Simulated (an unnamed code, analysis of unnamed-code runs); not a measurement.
# V_O (site 2) (0) in a 144-atom cell of Li2Si2O5 (Ccc2), part 2 of 2

One charge state (0) of a vacancy in Li2Si2O5 (Ccc2), run in a cell of 144 host atoms with 1 O taken out.

unnamed code; plane-wave PAW DFT, PBEsol; relaxation and single points of a defect supercell.

So far. Step 2 (Relaxing the atoms, PBEsol): Among the atoms that came to bonding distance: Si118–Si16 2.47 Å (from 3.01).

### Step 3. Single point

Level of this step: plane-wave PAW DFT, PBEsol; single point of a neutral defect supercell on the structure relaxed with PBEsol (unnamed code).

This run also reports how far each state near the gap is spread.

File q0.point/input.yaml:

```yaml
crystal:
  checkpoint: "../q0.relax_smeared.run"
  host: checkpoint
basis:
  ecutwfc: 420
  xc_grid: 2
hamiltonian:
  xc: pbesol
kpoints:
  mp_grid: { grid: [1, 1, 1] }
scf:
  occupations: { method: fermi_dirac, width: 0.01 }
  max_iter: 80
output:
  forces: true
  eigenvalues: true
  charged_corrections:
    epsilon: [2.52, 2.54, 2.57]
    static_epsilon: [5.05, 4.97, 5.61]
    defect_position: [0.452565, 0.362839, 0.465158]
  eigenstates: { localisation: true }
  populations: true
  band_densities: [{ bands: [v1, v1] }, { bands: [c1, c1] }]
  write_density: true
  write_potential: true
  volumetric_format: npy
  elf: true
checkpoint:
  read: "../q0.relax_smeared.run"
  write: "../q0.point.run"
  compress: false
  write_wavefunctions: false
  write_every: 100000
```

Launch:

```
dft run input.yaml --threads 4 --pin off --max-ram 7536MiB --backend cpu --events-out ev --progress --plain --runs-dir out
```

Numbers of over 12 decimals in the logs are rounded to 6 here.

What it wrote:

```text
[...]
crystal.checkpoint: the structure is that of <dir>, a `relax` run, at its step 8: its result, under pbesol at a charge of 0 e; 143 atoms read, 0 with a starting moment; crystal.structure_sha256 for this input is
[...]
Crystal: 143 atoms, lattice volume = 1637.581 Å³
Basis set: ecut = 420 eV, 31987 PW (Γ), exchange–correlation on 160×200×144 points (8 copies of the dense FFT grid, shifted against one another)
Bands: 492, of which v1, the nominal top of the filled ones, is band 349 counted from 1 (348 counted from 0)
Symmetry: 1 space group operations
[...]
k-points: 1
[...]
Stability of the state it starts from, as read at its close in the unpolarized treatment: not read negative (Ritz values of 1 − χ₀K, real part plus size of imaginary part, from 1.0 to 1.4, by its mixing steps under no symmetry)
[...]
SCF iter   1: F=—  HF=-70868.403431 eV  |F-HF|=—  |Δ(HF+E_count)|=         —  Δρ=1.06e-6  dr2=1.23e-8  ethr=5.59e-12  ⟨swp⟩=5.0  Hψ=1158  notcnv=0
[...]
SCF iter   2: F=-70868.403431 eV  HF=-70868.403431 eV  |F-HF|=2.76e-9  |Δ(HF+E_count)|=   2.50e-9  Δρ=4.82e-7  dr2=3.29e-9  ethr=1.77e-12  ⟨swp⟩=7.0  Hψ=2326  notcnv=0
SCF 1 converged in 2 iterations: F = -70868.403431 eV  dr2 = 3.29e-9
[...]
SCF converged after 2 iterations
Free energy (F): -70868.403431 eV
[...]
Internal energy: -70868.403431 eV  (E = F + TS)
E sigma→0 (E₀):  -70868.403431 eV
Fermi energy:    5.431074 eV
[...]
--- Forces (eV/Å), atoms counted from 1 ---
  atom   1  Li    -0.00032842    -0.00020206    -0.00068230
  atom   2  Li     0.00021617     0.00105908    -0.00123951
  [... 13 atoms left out ...]
  atom  16  Si    -0.00474166    -0.00553439    -0.00512149
  [... 5 atoms left out ...]
  atom  22  O     -0.00229713     0.00163364    -0.00012292
  [... 1 atom left out ...]
  atom  24  O      0.00308667     0.00423338    -0.00093996
  [... 14 atoms left out ...]
  atom  39  Li    -0.00137196    -0.00075863    -0.00016867
  [... 11 atoms left out ...]
  atom  51  Si     0.00578555     0.00431077     0.00159139
  [... 38 atoms left out ...]
  atom  90  O     -0.00057192     0.00176972     0.00201554
  [... 11 atoms left out ...]
  atom 102  O      0.00069672     0.00206011     0.00221671
  [... 15 atoms left out ...]
  atom 118  Si     0.00165575    -0.00205257     0.00343503
  [... 13 atoms left out ...]
  atom 132  O     -0.00243505    -0.00215260     0.00333563
  [... 5 atoms left out ...]
  atom 138  O      0.00031646     0.00067141    -0.00402784
  [... 5 atoms left out ...]
  max |Σ_I F_I| component: 3.92e-5 eV/Å
--- Band table (eV) ---
[...]
--- Löwdin populations: 143 sites ---
  site symbol       q [e]
     0     Li      2.2182
     1     Li      2.2233
  [... 13 atoms left out ...]
    15     Si      2.7444
  [... 5 atoms left out ...]
    21      O      6.7754
  [... 1 atom left out ...]
    23      O      6.9582
  [... 14 atoms left out ...]
    38     Li      2.2217
  [... 11 atoms left out ...]
    50     Si      2.3353
  [... 38 atoms left out ...]
    89      O      6.9731
  [... 11 atoms left out ...]
   101      O      6.8042
  [... 15 atoms left out ...]
   117     Si      2.7274
  [... 13 atoms left out ...]
   131      O      6.7768
  [... 5 atoms left out ...]
   137      O      6.7932
  [... 5 atoms left out ...]
  spilling = 0.012535 (of n_electrons = 698.000000)
--- Band densities, each state counted as filled ---
  window                                       electrons  max residual (eV)  cut levels
  bands: [v1, v1]                               2.000000            6.8e-10           0
  bands: [c1, c1]                               2.000000             1.4e-5           0
```

It took 13 s on 4 threads of Intel Xeon Platinum 8488C (Sapphire Rapids), shared host; peak memory 2.4 GiB.

From eigenstates.tsv, first k-point; energies on the run's zero. The participation number counts the atoms that a state is spread over, of 143; bands count from 0.

```
spin  band  energy (eV)  occupation  participation  largest share on  share
both   343        2.495        2.00           36.1              O106   0.06
both   344        2.503        2.00           35.9               O91   0.07
both   345        2.522        2.00           43.7               O24   0.05
both   346        2.540        2.00           30.4              O126   0.10
both   347        2.550        2.00           26.4               O18   0.11
both   348        3.059        2.00            8.3              Si16   0.18
both   349        7.803        0.00          126.1               O56   0.01
both   350        8.482        0.00           23.0              Si16   0.11
both   351        8.537        0.00           32.8             Si118   0.09
both   352        8.932        0.00           33.9              Si16   0.11
both   353        9.098        0.00           55.6             Si118   0.07
```

Under PBEsol at the zone centre alone, the highest filled state is spread over 8 of 143 atoms, and the lowest empty one, 4.74 eV above it, is spread over 126 of 143 atoms.

Valence electrons by atom (Löwdin), nearest atoms first, with the excess over far atoms of the same element, which can also hold differences between inequivalent host sites (the log counts sites from 0):

```
 atom  distance from the centre (Å)  electrons  excess
 Si16                          1.43      2.744   0.413
Si118                          1.48      2.727   0.396
 Li39                          2.15      2.222   0.002
  O24                          2.35      6.958   0.096
 O138                          2.37      6.793  -0.069
  O22                          2.51      6.775  -0.087
  O90                          2.65      6.973   0.111
 O132                          2.66      6.777  -0.085
```

Smooth density of the highest filled band in the bc plane at fractional x = 0.453, through the centre, with atoms of Li and Si and O within 0.45 Å of it.

Ten steps, logarithmic in the rise over the least value, from '0' (0.00 Å⁻³) to '9' (0.21 Å⁻³), each cell a mean:
```
00000000000000110000000000000000000000000
00000000000000110000000000000000000000000
00000000000000000000000000000000000000000
00000000000000000000000000000000000000000
00000000000000010000000000000000000000000
00000000000000000000000000000000000000000
00000000000000010000000000000000000000000
00000000000000121000000000000000000000000
00000000000000000000000000000000000000000
00000000000122222100000000000000000000000
00000000001245655321000000000000000000000
00000000002467876531000000000000000000000
00000000002578987631000000000000000000000
00000000002579998631000000000000000000000
00000000000379997520000000000000000000000
00000000012146765200000000000000000000000
01100000013212331000000000000000000000000
01111000000001210000000000000000000000000
00022000010000000000000000000000000000000
00011000000000000000000000000000000000000
00000000000000001100000000000000000000000
00000000000000011000000000000000000000000
00000000000000000000000000000000000000000
00000000000000000000000000000000000000000
```
Columns run along b (14.7 Å), rows up along c (9.6 Å). Atoms in or near the plane, at fractional coordinates: Li at (0.06, 0.05), Li at (0.94, 0.30), Si at (0.65, 0.05), Si at (0.35, 0.32), O at (0.07, 0.25), O at (0.93, 0.50), O at (0.64, 0.21), Li at (0.06, 0.55), Li at (0.94, 0.80), Si at (0.65, 0.55), Si at (0.35, 0.79), O at (0.07, 0.75), O at (0.93, 0.00), O at (0.36, 0.95) and more.

Smooth density of the lowest empty band in the bc plane at fractional x = 0.453, through the centre, with atoms of Li and Si and O within 0.45 Å of it.

Ten steps, logarithmic in the rise over the least value, from '0' (0.00 × 1e-2 Å⁻³) to '9' (1.72 × 1e-2 Å⁻³), each cell a mean:
```
33334455544314775134554444455422344313102
33344555544324885134554444455444455421012
33334555544431442245555544455555555542222
22112455443444223455555554445555555543112
10121344432344334555555432123455555542331
10033134321244223445555315652345555543221
21011234322233212344554337984245555554333
32101344433343322344554326872345555554433
32223444444444333445555432224455555554333
21113444444444444455555555455543455542122
11323444444433334445555565445421345412201
11123444443221112344555554445311234314201
22334444432102320134444444444322344312101
33344454431024552023444444445444444421012
33334455431135664113444444455555555443222
22113454420034543013444444445555555543111
10111244310001221013444431123455555542331
10122133311123331123444314652345555543211
20011134322234433334444237984245555554332
21101344433344333344444326973345555554433
32123444444444333344555432223455556554333
21113444444443333445555555455544555542122
12323444444443112345555555445432355412201
21223445444431331244554444445321344324201
```
Columns run along b (14.7 Å), rows up along c (9.6 Å). Atoms in or near the plane, at fractional coordinates: Li at (0.06, 0.05), Li at (0.94, 0.30), Si at (0.65, 0.05), Si at (0.35, 0.32), O at (0.07, 0.25), O at (0.93, 0.50), O at (0.64, 0.21), Li at (0.06, 0.55), Li at (0.94, 0.80), Si at (0.65, 0.55), Si at (0.35, 0.79), O at (0.07, 0.75), O at (0.93, 0.00), O at (0.36, 0.95) and more.

Valence density in the bc plane at fractional x = 0.453, through the centre, with atoms of Li and Si and O within 0.45 Å of it. It is the smooth field of the valence electrons, not physical close to the nuclei.

Ten steps, logarithmic in the rise over the least value, from '0' (0.0 e/Å³) to '9' (7.1 e/Å³), each cell a mean:
```
21110000000137998520001233433333211257764
10000000000136997420000122322111100134542
11111100001135675310000011211000000012221
12333211112233443210000012221000000002541
24665321223333233210000134542100000004873
36886421234433343210001257874200000002552
35776321123333444210001369986200000001111
13454210011123443210001258975210000000001
11222100000012332100000235654211000011111
13541000000001221100000123433322211123332
26862000000011111000001223223444321246653
23641000000012221100001233333444321257874
21110000000122332100001233433333211247764
10000000000123433210000122322111100134542
11111100112233443210000011211000000012221
12333211234433223321000012221000000002441
24665322345543123321000134542100000004773
35886422245443333321001257874200000002552
35776321123333333211001369986200000001111
13454210011112222110001258975210000000001
11222100000001111100000245654210000011111
13531000000001111000001133433222111123332
26861000000012343200001233223333211246653
24641000000125776310001233333443211358874
```
Columns run along b (14.7 Å), rows up along c (9.6 Å). Atoms in or near the plane, at fractional coordinates: Li at (0.06, 0.05), Li at (0.94, 0.30), Si at (0.65, 0.05), Si at (0.35, 0.32), O at (0.07, 0.25), O at (0.93, 0.50), O at (0.64, 0.21), Li at (0.06, 0.55), Li at (0.94, 0.80), Si at (0.65, 0.55), Si at (0.35, 0.79), O at (0.07, 0.75), O at (0.93, 0.00), O at (0.36, 0.95) and more.

From the caveats of place-levels on the PBEsol run of this state at the zone centre alone, each cut to its opening words:

- charge 0: its only k-point is the zone centre, where a defect's energies can be off by tenths of an eV or more
- charge 0: its displacements don't fall off away from the defect: farther atoms stand 0.013 Å off the host's places

### Step 4. Summary of results

| Property | Result |
| --- | --- |
| charge | 0 |
| total moment | none, the run has no spin polarisation |
| energy gained in the first finished relaxation of this state as set up | 11.77 eV, from the randomly displaced start |
| largest displacement from the ideal sites | 0.35 Å |
| atoms nearest to the centre | Si 1.43, Si 1.48, Li 2.15, O 2.35, O 2.37, O 2.51 Å |
| highest filled state at the first k-point | spread over 8 of 143 atoms |
| lowest empty state at the first k-point | 4.74 eV above it, spread over 126 of 143 atoms |

In words: At charge 0 the cell relaxes by 11.77 eV from its start (a figure that depends in part on that start) in its first finished relaxation; after the last one (PBEsol) atoms stand up to 0.35 Å from the ideal sites; at the first k-point the highest filled state is spread over 8 of 143 atoms and the lowest empty one lies 4.74 eV above it. place-levels (PBEsol) holds charge 0 at 0 μB, and puts (+1/0) at 0.45 eV above the valence top, with a gap of 5.21 eV. The energy fell by 11.773 eV from the randomly displaced start; against the sites as typed, O24 ends farthest off, by 0.35 Å, once the mean shift is taken out. Limits: sampling at the zone centre alone can move energies of charged and open-shell states by tenths of an eV or more in cells of this size; PBEsol makes the gap too small and tends to spread out bound carriers.

[Logs are printed without paths, hosts, clocks, repeated set-up lines and the standing remarks that a program may print on its own settings, such as how far it seeks lower states.]

[Hosts, paths, dates, database ids (printed as entryN), source tags and the programs' standing remarks are cut or masked in the printed files.]

[A defect's name tells the site on which it was built; relaxed atoms can leave that site.]

[For some hosts the program warned that the k-mesh of the response run may be too coarse for force constants and the static dielectric constant; such warnings are not shown here.]
